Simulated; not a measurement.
# BP (F-43m): Pt_B, q = 0

How does the lattice of BP (F-43m) respond to Pt_B at charge 0, and which states lie at the filling edge? The model is a cell of 54 host atoms with 1 B taken out and 1 Pt put in.

Calculated with an electronic-structure code; plane-wave PAW DFT, r2SCAN and PBEsol; relaxation and single points of a defect supercell.

### Step 1. Starting point

The cell holds 54 atoms: 26 B, 27 P and 1 Pt. Its edges and angles: a = 9.623 Å, b = 9.623 Å, c = 9.623 Å, α = 60.0°, β = 60.0°, γ = 60.0°. It derives from BP (space group F-43m). Nearest the centre at fractional (0.667, 0.333, 0.667): Pt47 at 0.00 Å, P22 at 1.96 Å, P40 at 1.96 Å, P24 at 1.96 Å, P28 at 1.96 Å, B41 at 3.21 Å, B35 at 3.21 Å, B29 at 3.21 Å.

Screening for the image-charge correction: ε∞ = 9.31, ε0 = 9.42, computed on the host (DFPT, PBEsol, on the r2SCAN cell), and a cell off the functional's own equilibrium shifts the ionic part.

The cell's shortest repeat is 9.6 Å.

The total moment is held at 1 μB.

### Step 2. Geometry, r2SCAN

Each atom starts 0.05 Å or so off its site in a random direction: a symmetric start keeps its symmetry, and would miss off-centre moves and Jahn–Teller distortions. Forces are taken on a 2×2×2 shifted mesh. The electron count is odd, so at least one spin is unpaired; this run locks the moment at 1 μB.

File q0_M1.relax/input.yaml:

```yaml
crystal:
  lattice:
    - [0.0, 6.80455623, 6.80455623]
    - [6.80455623, 0.0, 6.80455623]
    - [6.80455623, 6.80455623, 0.0]
  atoms:
    - { symbol: B, position: [0.0, 0.0, 0.0] }
    - { symbol: P, position: [0.25, 0.25, 0.25] }
    - { symbol: B, position: [0.0, 0.0, 0.33333333] }
    - { symbol: P, position: [0.25, 0.25, 0.58333333] }
    - { symbol: B, position: [0.0, 0.0, 0.66666667] }
    - { symbol: P, position: [0.25, 0.25, 0.91666667] }
    - { symbol: B, position: [0.0, 0.33333333, 0.0] }
    - { symbol: P, position: [0.25, 0.58333333, 0.25] }
    - { symbol: B, position: [0.0, 0.33333333, 0.33333333] }
    - { symbol: P, position: [0.25, 0.58333333, 0.58333333] }
    - { symbol: B, position: [0.0, 0.33333333, 0.66666667] }
    - { symbol: P, position: [0.25, 0.58333333, 0.91666667] }
    - { symbol: B, position: [0.0, 0.66666667, 0.0] }
    - { symbol: P, position: [0.25, 0.91666667, 0.25] }
    - { symbol: B, position: [0.0, 0.66666667, 0.33333333] }
    - { symbol: P, position: [0.25, 0.91666667, 0.58333333] }
    - { symbol: B, position: [0.0, 0.66666667, 0.66666667] }
    - { symbol: P, position: [0.25, 0.91666667, 0.91666667] }
    - { symbol: B, position: [0.33333333, 0.0, 0.0] }
    - { symbol: P, position: [0.58333333, 0.25, 0.25] }
    - { symbol: B, position: [0.33333333, 0.0, 0.33333333] }
    - { symbol: P, position: [0.58333333, 0.25, 0.58333333] }
    - { symbol: B, position: [0.33333333, 0.0, 0.66666667] }
    - { symbol: P, position: [0.58333333, 0.25, 0.91666667] }
    - { symbol: B, position: [0.33333333, 0.33333333, 0.0] }
    - { symbol: P, position: [0.58333333, 0.58333333, 0.25] }
    - { symbol: B, position: [0.33333333, 0.33333333, 0.33333333] }
    - { symbol: P, position: [0.58333333, 0.58333333, 0.58333333] }
    - { symbol: B, position: [0.33333333, 0.33333333, 0.66666667] }
    - { symbol: P, position: [0.58333333, 0.58333333, 0.91666667] }
    - { symbol: B, position: [0.33333333, 0.66666667, 0.0] }
    - { symbol: P, position: [0.58333333, 0.91666667, 0.25] }
    - { symbol: B, position: [0.33333333, 0.66666667, 0.33333333] }
    - { symbol: P, position: [0.58333333, 0.91666667, 0.58333333] }
    - { symbol: B, position: [0.33333333, 0.66666667, 0.66666667] }
    - { symbol: P, position: [0.58333333, 0.91666667, 0.91666667] }
    - { symbol: B, position: [0.66666667, 0.0, 0.0] }
    - { symbol: P, position: [0.91666667, 0.25, 0.25] }
    - { symbol: B, position: [0.66666667, 0.0, 0.33333333] }
    - { symbol: P, position: [0.91666667, 0.25, 0.58333333] }
    - { symbol: B, position: [0.66666667, 0.0, 0.66666667] }
    - { symbol: P, position: [0.91666667, 0.25, 0.91666667] }
    - { symbol: B, position: [0.66666667, 0.33333333, 0.0] }
    - { symbol: P, position: [0.91666667, 0.58333333, 0.25] }
    - { symbol: B, position: [0.66666667, 0.33333333, 0.33333333] }
    - { symbol: P, position: [0.91666667, 0.58333333, 0.58333333] }
    - { symbol: Pt, position: [0.66666667, 0.33333333, 0.66666667] }
    - { symbol: P, position: [0.91666667, 0.58333333, 0.91666667] }
    - { symbol: B, position: [0.66666667, 0.66666667, 0.0] }
    - { symbol: P, position: [0.91666667, 0.91666667, 0.25] }
    - { symbol: B, position: [0.66666667, 0.66666667, 0.33333333] }
    - { symbol: P, position: [0.91666667, 0.91666667, 0.58333333] }
    - { symbol: B, position: [0.66666667, 0.66666667, 0.66666667] }
    - { symbol: P, position: [0.91666667, 0.91666667, 0.91666667] }
  host:
    repeats: [3, 3, 3]
    atoms:
      - { symbol: B, position: [0.0, 0.0, 0.0] }
      - { symbol: P, position: [0.75, 0.75, 0.75] }
basis:
  ecutwfc: 500
  xc_grid: 2
hamiltonian:
  xc: r2scan
  pseudopotentials: { kind: paw, paw: { folder: soft_1 } }
kpoints:
  mp_grid: { grid: [2, 2, 2], shift: [0.5, 0.5, 0.5] }
magnetization:
  spin_polarized: true
  initial_magnetization: 1
  spin_locking: { lock_magnetization: hard }
scf:
  occupations: { method: fixed }
  max_iter: 80
output:
  forces: true
  charged_corrections:
    epsilon: 9.31
    static_epsilon: 9.42
    defect_position: [0.666667, 0.333333, 0.666667]
relax:
  f_tol: 0.02
  max_steps: 80
  random_displacement: { amplitude: 0.05, seed: 3086 }
checkpoint:
  write: "../q0_M1.relax.run"
  compress: false
  write_wavefunctions: true
  write_every: 100000
```

Command:

```sh
$ dft run input.yaml --threads 4 --pin off --max-ram 7536MiB --backend cpu --events-out ev --progress --plain --runs-dir out
```

Numbers of over 12 decimals in the logs are rounded to 6 here.

What it wrote:

```text
[... repeated set-up lines and file paths are left out, and long positions are rounded to six places ...]
Warning: This run holds its total moment fixed (magnetization.spin_locking.lock_magnetization: hard) and mixes its density by anderson or broyden (scf.mixing.algorithm, typed or taken by auto). [...]
Engine: dft, aarch64-unknown-linux-gnu
Pseudopotentials: kind: paw
Pseudopotential: B, paw, valence charge 3, recommended cutoff 500 eV (meta_gga), soft_1/B.paw
Pseudopotential: P, paw, valence charge 5, recommended cutoff 500 eV (meta_gga), soft_1/P.paw
Pseudopotential: Pt, paw, valence charge 18, recommended cutoff 500 eV (meta_gga), soft_1/Pt.paw
Functional definition: r2SCAN
  parameter k0 = 0.174
  parameter k1 = 0.065
  parameter a1 = 4.9479
  exchange = r2scan_x(k0 = k0, k1 = k1, a1 = a1)
  correlation = r2scan_c
Crystal: 54 atoms, lattice volume = 630.129 Å³
Basis set: ecut = 500 eV, 16049 PW (Γ), exchange–correlation on 144×144×144 points (8 copies of the dense FFT grid, shifted against one another)
Bands: 170, of which v1, the nominal top of the filled ones, is band 116 counted from 1 (115 counted from 0)
Symmetry: 1 space group operations
k-points: 4 of 8 (time reversal used)
Non-local potential: B, projectors of the file, l = 0: 2, l = 1: 2, l = 2: 1
Non-local potential: P, projectors of the file, l = 0: 2, l = 1: 2, l = 2: 1
Non-local potential: Pt, projectors of the file, l = 0: 3, l = 1: 2, l = 2: 2, l = 3: 1
PAW form: soft (Blöchl's): semilocal exchange-correlation on the pseudo side does not see the compensation charge
PAW frozen core: B, regenerated for the run's functional (the file was generated under x = pbe(κ = 0.804, μ = 0.219515), c = pbe(β = 0.066725))
PAW frozen core: P, regenerated for the run's functional (the file was generated under x = pbe(κ = 0.804, μ = 0.219515), c = pbe(β = 0.066725))
PAW frozen core: Pt, regenerated for the run's functional (the file was generated under x = pbe(κ = 0.804, μ = 0.219515), c = pbe(β = 0.066725))
PAW one-centre angular grid: B, 302 points (default); XC on 223 of its mesh's 2233 points in the sphere
PAW one-centre angular grid: P, 302 points (default); XC on 160 Gauss nodes
PAW one-centre angular grid: Pt, 590 points (default); XC on 160 Gauss nodes
Initial density: superposition of atomic densities (chi_scale 0.1, normalization cell)
Starting moments: Σ|m| = 1 μB on 54 of 54 sites
Initial wavefunctions: pseudopotential atomic-orbital guess
Functional: x = r2scan, c = r2scan; τ floored in thin density (d = 2e-4 eV/Å³)
SCF iter   1: F=—  HF=-37132.390774 eV  |F-HF|=—  |Δ(HF+E_count)|=         —  Δρ=4.38e-2 (↑4.34e-2 ↓4.38e-2)  dr2=5.45e1  dr2_τ=1.44e0  dr2_m=2.93e-2  M=1.000 μB ∫|m|=1.003 μB  β_m=1.20  ethr=3.10e-3  ⟨swp⟩=6.0  Hψ=4824  notcnv=0  defer=408
preconditioner: auto → Resta (q_TF=auto, 2.308 Å⁻¹)  ε∞=4.6  [insulator: Δε(μ)=0.156 eV  Ē_g=11.655 eV  n_scr=136 (ndim 8)  ℏωp=22.1 eV  f_vac=0.000  ε∞_Penn≈4.6]
spin=Collinear: Resta preconditioning applied to the charge; magnetization (m = ρ↑ − ρ↓) channel mixes plain (no charge-response kernel on spin).
SCF iter   2: F=—  HF=-37125.153217 eV  |F-HF|=—  |Δ(HF+E_count)|=    7.24e0  Δρ=2.95e-2 (↑2.95e-2 ↓2.93e-2)  dr2=2.21e1  dr2_τ=8.20e-2  dr2_m=1.74e-3  M=1.000 μB ∫|m|=1.055 μB  β_m=1.20  ethr=3.10e-3  ⟨swp⟩=3.0  Hψ=2133  notcnv=0  defer=415  κ⁻¹=1.0e0(r=1)
SCF iter   3: F=—  HF=-37122.174224 eV  |F-HF|=—  |Δ(HF+E_count)|=    2.98e0  Δρ=1.27e-2 (↑1.27e-2 ↓1.26e-2)  dr2=3.79e0  dr2_τ=1.60e-2  dr2_m=1.37e-3  M=1.000 μB ∫|m|=1.104 μB  β_m=1.20  ethr=3.10e-3  ⟨swp⟩=3.0  Hψ=1898  notcnv=0  defer=415  κ⁻¹=7.5e-2(r=2)
SCF iter   4: F=—  HF=-37121.917921 eV  |F-HF|=—  |Δ(HF+E_count)|=   2.56e-1  Δρ=5.33e-3 (↑5.27e-3 ↓5.33e-3)  dr2=7.56e-1  dr2_τ=3.03e-3  dr2_m=2.62e-4  M=1.000 μB ∫|m|=1.091 μB  β_m=1.20  ethr=1.64e-3  ⟨swp⟩=3.0  Hψ=2085  notcnv=0  defer=418  κ⁻¹=1.6e-2(r=3)
SCF iter   5: F=—  HF=-37121.904385 eV  |F-HF|=—  |Δ(HF+E_count)|=   1.35e-2  Δρ=2.06e-3 (↑2.02e-3 ↓2.06e-3)  dr2=1.12e-1  dr2_τ=3.60e-4  dr2_m=7.56e-5  M=1.000 μB ∫|m|=1.077 μB  β_m=1.20  ethr=3.27e-4  ⟨swp⟩=3.0  Hψ=1624  notcnv=0  defer=419  κ⁻¹=1.1e-3(r=4)
SCF iter   6: F=—  HF=-37121.907077 eV  |F-HF|=—  |Δ(HF+E_count)|=   2.69e-3  Δρ=6.20e-4 (↑5.89e-4 ↓6.20e-4)  dr2=5.73e-3  dr2_τ=1.68e-4  dr2_m=1.46e-4  M=1.000 μB ∫|m|=1.084 μB  β_m=1.20  ethr=4.86e-5  ⟨swp⟩=2.0  Hψ=1680  notcnv=0  defer=420  κ⁻¹=2.0e-4(r=5)
SCF iter   7: F=—  HF=-37121.909403 eV  |F-HF|=—  |Δ(HF+E_count)|=   2.33e-3  Δρ=4.64e-4 (↑4.61e-4 ↓4.64e-4)  dr2=2.55e-3  dr2_τ=8.04e-5  dr2_m=2.41e-6  M=1.000 μB ∫|m|=1.081 μB  β_m=1.20  ethr=2.48e-6  ⟨swp⟩=2.0  Hψ=2267  notcnv=0  defer=420  κ⁻¹=1.9e-5(r=6)
SCF iter   8: F=—  HF=-37121.910884 eV  |F-HF|=—  |Δ(HF+E_count)|=   1.48e-3  Δρ=1.35e-4 (↑1.35e-4 ↓1.19e-4)  dr2=2.90e-4  dr2_τ=9.16e-6  dr2_m=5.34e-6  M=1.000 μB ∫|m|=1.080 μB  β_m=1.20  ethr=1.10e-6  ⟨swp⟩=2.0  Hψ=1667  notcnv=0  defer=420  κ⁻¹=4.1e-6(r=7)
SCF iter   9: F=—  HF=-37121.911023 eV  |F-HF|=—  |Δ(HF+E_count)|=   1.39e-4  Δρ=3.40e-5 (↑3.40e-5 ↓3.26e-5)  dr2=2.46e-5  dr2_τ=5.41e-7  dr2_m=1.29e-7  M=1.000 μB ∫|m|=1.081 μB  β_m=1.20  ethr=1.25e-7  ⟨swp⟩=2.0  Hψ=1897  notcnv=0  defer=420  κ⁻¹=1.3e-6(r=8)
SCF iter  10: F=-37121.911016 eV  HF=-37121.911022 eV  |F-HF|=5.62e-6  |Δ(HF+E_count)|=   1.43e-6  Δρ=1.68e-5 (↑1.66e-5 ↓1.68e-5)  dr2=5.46e-6  dr2_τ=1.89e-7  dr2_m=1.76e-8  M=1.000 μB ∫|m|=1.081 μB  ethr=4.33e-9  ⟨swp⟩=5.0  Hψ=3639  notcnv=0
SCF 1 converged in 10 iterations: F = -37121.911016 eV  dr2 = 5.46e-6
  greatest PAW one-centre occupation: 1.000 electrons in one spin orbital (limit 2), on the Pt atom at site 46 (counted from 0), in its partial waves of l = 0
relax step   1: F+E_penalty+E_count = -37121.91101593 eV  Δ(F+E_penalty+E_count) = +0.000e0 eV  max|allowed force component| = 8.186e0 eV/Å  Δτ_max = 0.0000 Å  (10 SCF iters, dr2 threshold 1.00e-5 eV, accepted)
[... the SCF cycles and remarks between the steps are left out from here to the last step ...]
relax step   2: F+E_penalty+E_count = -37127.66037460 eV  Δ(F+E_penalty+E_count) = -5.749e0 eV  max|allowed force component| = 2.149e0 eV/Å  Δτ_max = 0.1949 Å  (7 SCF iters, dr2 threshold 1.00e-4 eV, accepted)
relax step   3: F+E_penalty+E_count = -37128.72321241 eV  Δ(F+E_penalty+E_count) = -1.063e0 eV  max|allowed force component| = 1.552e-1 eV/Å  Δτ_max = 0.1113 Å  (7 SCF iters, dr2 threshold 1.00e-4 eV, accepted)
relax step   4: F+E_penalty+E_count = -37128.73499831 eV  Δ(F+E_penalty+E_count) = -1.179e-2 eV  max|allowed force component| = 5.885e-2 eV/Å  Δτ_max = 0.0192 Å  (8 SCF iters, dr2 threshold 1.51e-6 eV, accepted)
relax step   5: F+E_penalty+E_count = -37128.73599423 eV  Δ(F+E_penalty+E_count) = -9.959e-4 eV  max|allowed force component| = 2.391e-2 eV/Å  Δτ_max = 0.0072 Å  (9 SCF iters, accepted)
relax step   6: F+E_penalty+E_count = -37128.73614006 eV  Δ(F+E_penalty+E_count) = -1.458e-4 eV  max|allowed force component| = 1.006e-2 eV/Å  Δτ_max = 0.0029 Å  (8 SCF iters, accepted)
relax step   7: F+E_penalty+E_count = -37128.73618892 eV  Δ(F+E_penalty+E_count) = -4.887e-5 eV  max|allowed force component| = 7.670e-3 eV/Å  Δτ_max = 0.0024 Å  (8 SCF iters, accepted)
SCF iter   1: F=—  HF=-37128.735930 eV  |F-HF|=—  |Δ(HF+E_count)|=         —  Δρ=7.06e-5 (↑7.06e-5 ↓5.98e-5)  dr2=6.57e-5  dr2_τ=3.12e-4  dr2_m=2.32e-6  M=1.000 μB ∫|m|=1.087 μB  β_m=1.20  ethr=2.72e-7  ⟨swp⟩=5.2  Hψ=2737  notcnv=0  defer=420
SCF iter   2: F=—  HF=-37128.736220 eV  |F-HF|=—  |Δ(HF+E_count)|=   2.90e-4  Δρ=7.38e-5 (↑7.38e-5 ↓5.35e-5)  dr2=7.64e-5  dr2_τ=5.74e-7  dr2_m=1.21e-6  M=1.000 μB ∫|m|=1.087 μB  β_m=1.20  ethr=2.84e-8  ⟨swp⟩=2.9  Hψ=2358  notcnv=0  defer=411  κ⁻¹=1.0e0(r=1)
SCF iter   3: F=—  HF=-37128.736220 eV  |F-HF|=—  |Δ(HF+E_count)|=   2.47e-7  Δρ=6.12e-5 (↑6.12e-5 ↓4.66e-5)  dr2=5.34e-5  dr2_τ=4.61e-7  dr2_m=5.78e-7  M=1.000 μB ∫|m|=1.087 μB  β_m=1.20  ethr=2.84e-8  ⟨swp⟩=1.2  Hψ=989  notcnv=0  defer=411  κ⁻¹=7.6e-3(r=2)
SCF iter   4: F=—  HF=-37128.736219 eV  |F-HF|=—  |Δ(HF+E_count)|=   1.30e-6  Δρ=1.18e-5 (↑8.68e-6 ↓1.18e-5)  dr2=2.31e-6  dr2_τ=3.46e-8  dr2_m=1.14e-7  M=1.000 μB ∫|m|=1.087 μB  β_m=1.20  ethr=2.31e-8  ⟨swp⟩=2.5  Hψ=1915  notcnv=0  defer=411  κ⁻¹=3.0e-4(r=3)
SCF iter   5: F=—  HF=-37128.736219 eV  |F-HF|=—  |Δ(HF+E_count)|=   7.45e-7  Δρ=7.82e-6 (↑6.64e-6 ↓7.82e-6)  dr2=8.98e-7  dr2_τ=8.11e-9  dr2_m=9.48e-9  M=1.000 μB ∫|m|=1.087 μB  β_m=1.20  ethr=9.98e-10  ⟨swp⟩=3.0  Hψ=1926  notcnv=0  defer=411  κ⁻¹=2.3e-4(r=4)
SCF iter   6: F=—  HF=-37128.736219 eV  |F-HF|=—  |Δ(HF+E_count)|=   2.28e-7  Δρ=2.07e-6 (↑2.07e-6 ↓1.88e-6)  dr2=6.46e-8  dr2_τ=8.89e-10  dr2_m=2.23e-9  M=1.000 μB ∫|m|=1.087 μB  β_m=1.20  ethr=4.33e-11  ⟨swp⟩=3.4  Hψ=4650  notcnv=0  κ⁻¹=9.0e-5(r=5)
SCF iter   7: F=—  HF=-37128.736220 eV  |F-HF|=—  |Δ(HF+E_count)|=   4.24e-8  Δρ=1.06e-6 (↑9.32e-7 ↓1.06e-6)  dr2=1.76e-8  dr2_τ=2.11e-10  dr2_m=6.28e-10  M=1.000 μB ∫|m|=1.087 μB  β_m=1.20  ethr=2.80e-11  ⟨swp⟩=4.4  Hψ=3464  notcnv=0  κ⁻¹=2.7e-5(r=6)
SCF iter   8: F=-37128.736220 eV  HF=-37128.736220 eV  |F-HF|=2.32e-9  |Δ(HF+E_count)|=   1.37e-8  Δρ=5.47e-7 (↑5.47e-7 ↓5.43e-7)  dr2=6.31e-9  dr2_τ=8.69e-11  dr2_m=4.53e-11  M=1.000 μB ∫|m|=1.087 μB  ethr=7.60e-12  ⟨swp⟩=4.1  Hψ=3298  notcnv=0
SCF 8 converged in 8 iterations: F = -37128.736220 eV  dr2 = 6.31e-9
relax step   8: F+E_penalty+E_count = -37128.73621953 eV  Δ(F+E_penalty+E_count) = -3.061e-5 eV  max|allowed force component| = 6.788e-3 eV/Å  Δτ_max = 0.0028 Å  (8 SCF iters, accepted)
NSCF: frozen V_eff on 4 k-points
the band table was solved once a step of the walk had ended and its energy, with any forces and stress, was formed, with the checks that follow a solve (8249 applications of the Hamiltonian). They found nothing against the state; [...]
iter 1 solved again at ethr=2.73e-12 eV; its pass at ethr=3.10e-3 eV (dr2=6.31e-9 eV) is discarded
SCF iter   1: F=—  HF=-37128.736220 eV  |F-HF|=—  |Δ(HF+E_count)|=         —  Δρ=5.47e-7 (↑5.47e-7 ↓5.43e-7)  dr2=6.30e-9  dr2_τ=8.71e-11  dr2_m=4.59e-11  M=1.000 μB ∫|m|=1.087 μB  β_m=1.20  ethr=2.73e-12  ⟨swp⟩=1.0  Hψ=3792  notcnv=0
SCF iter   2: F=-37128.736220 eV  HF=-37128.736220 eV  |F-HF|=1.59e-9  |Δ(HF+E_count)|=   1.54e-9  Δρ=4.14e-7 (↑4.12e-7 ↓4.14e-7)  dr2=3.73e-9  dr2_τ=4.04e-11  dr2_m=1.18e-11  M=1.000 μB ∫|m|=1.087 μB  ethr=2.73e-12  ⟨swp⟩=2.6  Hψ=2321  notcnv=0
SCF 9 converged in 2 iterations: F = -37128.736220 eV  dr2 = 3.73e-9
NSCF: frozen V_eff on 4 k-points
the band table was solved once a step of the walk had ended and its energy, with any forces and stress, was formed, with the checks that follow a solve (4967 applications of the Hamiltonian). They found nothing against the state; [...]
SCF converged after 2 iterations
Stability not checked: this state was not tested for a lower state beside it, because the mixer in use, unlike msr1, does not test its closes by its own steps (another_mixer; see scf.mixing.algorithm and scf.lower_state_search)
Magnetization: 1.0000 μB (116.0000 up, 115.0000 down)
Absolute magnetization: 1.0899 μB (∫|ρ↑−ρ↓|, with the PAW one-centre terms)
Spin contamination: 0.0063 ħ² per cell (⟨S²⟩ above its minimum at these occupations)
Per-site moments (μB) at R_I (Å): [(0.000246586, 0.808960), (0.0050552, 0.801532), (-0.000440953, 0.809204), [... 51 left out ...]
Free energy (F): -37128.736220 eV
Harris-Foulkes:  -37128.736220 eV  (|F-HF|=1.59e-9)
Internal energy: -37128.736220 eV  (E = F + TS)
E sigma→0 (E₀):  -37128.736220 eV
Fermi energy:    10.925869 (↑ 11.046048, ↓ 10.667271) eV
--- Per-component energies (eV) ---
  E_band       = 200.165794
  E_kinetic    = 3832.062287
  E_local      = -4946.347414  (includes V_loc(G=0)·N_el)
  E_nonlocal   = 1249.588337
  E_hartree    = 1867.792911
  E_xc         = -2937.589917
  E_vxc        = -3214.516977  (∫ρ·V_xc dr)
  E_paw        = -26864.709534  (= ΣΔE_a)
  E_vpaw       = -608.777116  (= ΣTr[D̂ρ^β])
  E_aug_tail   = 0.000748  (compensation charges beyond the density's cutoff)
  E_vtau       = 152.570105  (kinetic-family band-sum trace: ∫τ·v_τ [+ j·A + Jᵃ·Aᵃ] dr)
  E_ewald      = -9326.369782
  E_core_change = -3.163855  (= ΣΔE_core)
  E_smearing   = -0.000000  (= −TS)
  E_closure    = -0.000000  (closes the sum)
  Σ components = -37128.736220   (vs F -37128.736220, Δ=0.00e0)
--- Forces (eV/Å), atoms counted from 1 ---
  atom   1  B      0.00034136    -0.00105493    -0.00053202
  atom   2  P      0.00020792    -0.00177313    -0.00023190
  [... 19 atoms left out ...]
  atom  22  P      0.00354269     0.00252148     0.00295991
  [... 1 atom left out ...]
  atom  24  P      0.00171602     0.00135024    -0.00353706
  atom  25  B     -0.00080976    -0.00030490     0.00018444
  [... 2 atoms left out ...]
  atom  28  P     -0.00219108    -0.00285956     0.00463334
  atom  29  B     -0.00301339    -0.00049615    -0.00101844
  [... 5 atoms left out ...]
  atom  35  B     -0.00196971     0.00275521    -0.00393380
  [... 4 atoms left out ...]
  atom  40  P      0.00251257    -0.00667258     0.00116624
  atom  41  B     -0.00073310    -0.00159048    -0.00151905
  [... 3 atoms left out ...]
  atom  45  B     -0.00118378    -0.00042804    -0.00297399
  [... 1 atom left out ...]
  atom  47  Pt    -0.00492513     0.00217270    -0.00100971
  [... 7 atoms left out ...]
  max |Σ_I F_I| component: 6.50e-3 eV/Å
--- Band table (eV; the first three rows and the last of 8) ---
  k-point 0 ↑: bands = ["-91.2416", "-44.8937", "-44.8887", "-44.8681", [... 162 left out ...] "16.1812", "16.2280", "16.3955", "16.4922"]
  k-point 1 ↑: bands = ["-91.2416", "-44.8937", "-44.8887", "-44.8681", [... 162 left out ...] "16.1443", "16.1824", "16.2938", "16.3373"]
  [... further k-points left out ...]
--- Relaxed structure (8 steps of the walk, 8 accepted, 0 SCFs on fresh bases) ---
  F+E_penalty+E_count = -37128.73621953 eV   max|allowed force component| = 6.788e-3 eV/Å
  atoms:
    - { symbol: B, position: [-0.000465, 0.000588, -0.000863] }
    - { symbol: P, position: [0.250014, 0.250400, 0.248820] }
    [... 19 atoms left out ...]
    - { symbol: P, position: [0.571234, 0.239297, 0.571113] }
    [... 1 atom left out ...]
    - { symbol: P, position: [0.573040, 0.243300, 0.942830] }
    - { symbol: B, position: [0.330221, 0.334290, 0.001137] }
    [... 2 atoms left out ...]
    - { symbol: P, position: [0.572809, 0.611362, 0.575104] }
    - { symbol: B, position: [0.329187, 0.333611, 0.665414] }
    [... 5 atoms left out ...]
    - { symbol: B, position: [0.330081, 0.669460, 0.666104] }
    [... 4 atoms left out ...]
    - { symbol: P, position: [0.949785, 0.239715, 0.571734] }
    - { symbol: B, position: [0.666067, -0.003509, 0.665419] }
    [... 3 atoms left out ...]
    - { symbol: B, position: [0.666075, 0.333629, 0.328252] }
    [... 1 atom left out ...]
    - { symbol: Pt, position: [0.669697, 0.330894, 0.662304] }
    [... 7 atoms left out ...]
```

The job ended after 7.2 min (4 threads of Arm Neoverse V2, shared host; peak memory 3.7 GiB).

(Part 1 of 3 ends here.)

[Logs are printed without paths, hosts, clocks, repeated set-up lines and the standing remarks that a program may print on its own settings, such as how far it seeks lower states.]

[Hosts, paths, dates, database ids (printed as entryN), source tags and the programs' standing remarks are cut or masked in the printed files.]

[A defect's name tells the site on which it was built; relaxed atoms can leave that site.]

[For some hosts the program warned that the k-mesh of the response run may be too coarse for force constants and the static dielectric constant; such warnings are not shown here.]
